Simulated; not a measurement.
# Direct or indirect: ZrO2 (Fm-3m)

```cif
data_structure
_symmetry_space_group_name_H-M 'Fm-3m'
_symmetry_Int_Tables_number 225
_cell_length_a 5.0700
_cell_length_b 5.0700
_cell_length_c 5.0700
_cell_angle_alpha 90.000
_cell_angle_beta 90.000
_cell_angle_gamma 90.000
_cell_volume 130.32
loop_
_atom_site_label
_atom_site_type_symbol
_atom_site_symmetry_multiplicity
_atom_site_Wyckoff_symbol
_atom_site_fract_x
_atom_site_fract_y
_atom_site_fract_z
_atom_site_occupancy
Zr1 Zr 4 a 0.00000 0.00000 0.00000 1
O1 O 8 c 0.25000 0.25000 0.75000 1
```

Method: PBE, independent particles, without spin-orbit coupling, line width 0.15 eV (Gaussian). The band structure gives a fundamental gap of 3.39 eV. The spectrum of vertical transitions near the edge:

```tsv
E (eV)	Im ε, E ∥ xyz
2.94	0.00
3.06	0.00
3.18	0.00
3.30	0.00
3.42	0.00
3.54	0.00
3.66	0.01
3.78	0.10
3.90	0.57
4.02	1.54
4.14	2.51
4.26	3.22
4.38	3.61
4.50	3.58
4.62	3.52
4.74	3.62
4.86	3.76
4.98	3.90
5.10	4.12
```

Question: Is the gap direct or indirect, and about where do vertical transitions set in?

Answer: Indirect, by the band path, whose least direct gap is 3.84 eV. The curves fit this: they stay near zero above 3.39 eV and rise only from about 3.8 eV, though a forbidden direct transition would look alike. Lines are broadened by 0.15 eV, which spreads the edge, and phonons, which would give weak absorption from the fundamental gap up, are left out.

Wall times of the underlying runs (PBE, ZrO2, 3 atoms, k-mesh 8×8×8, cutoff 420 eV), all on 4 threads of Arm Neoverse V1, shared host:

| run | dense mesh | wall time |
| --- | --- | --- |
| SCF and bands | – | 2.2 s |
| SCF and optical response | 12×12×12 | 6.3 s |

[Logs are printed without paths, hosts, clocks, repeated set-up lines and the standing remarks that a program may print on its own settings, such as how far it seeks lower states.]
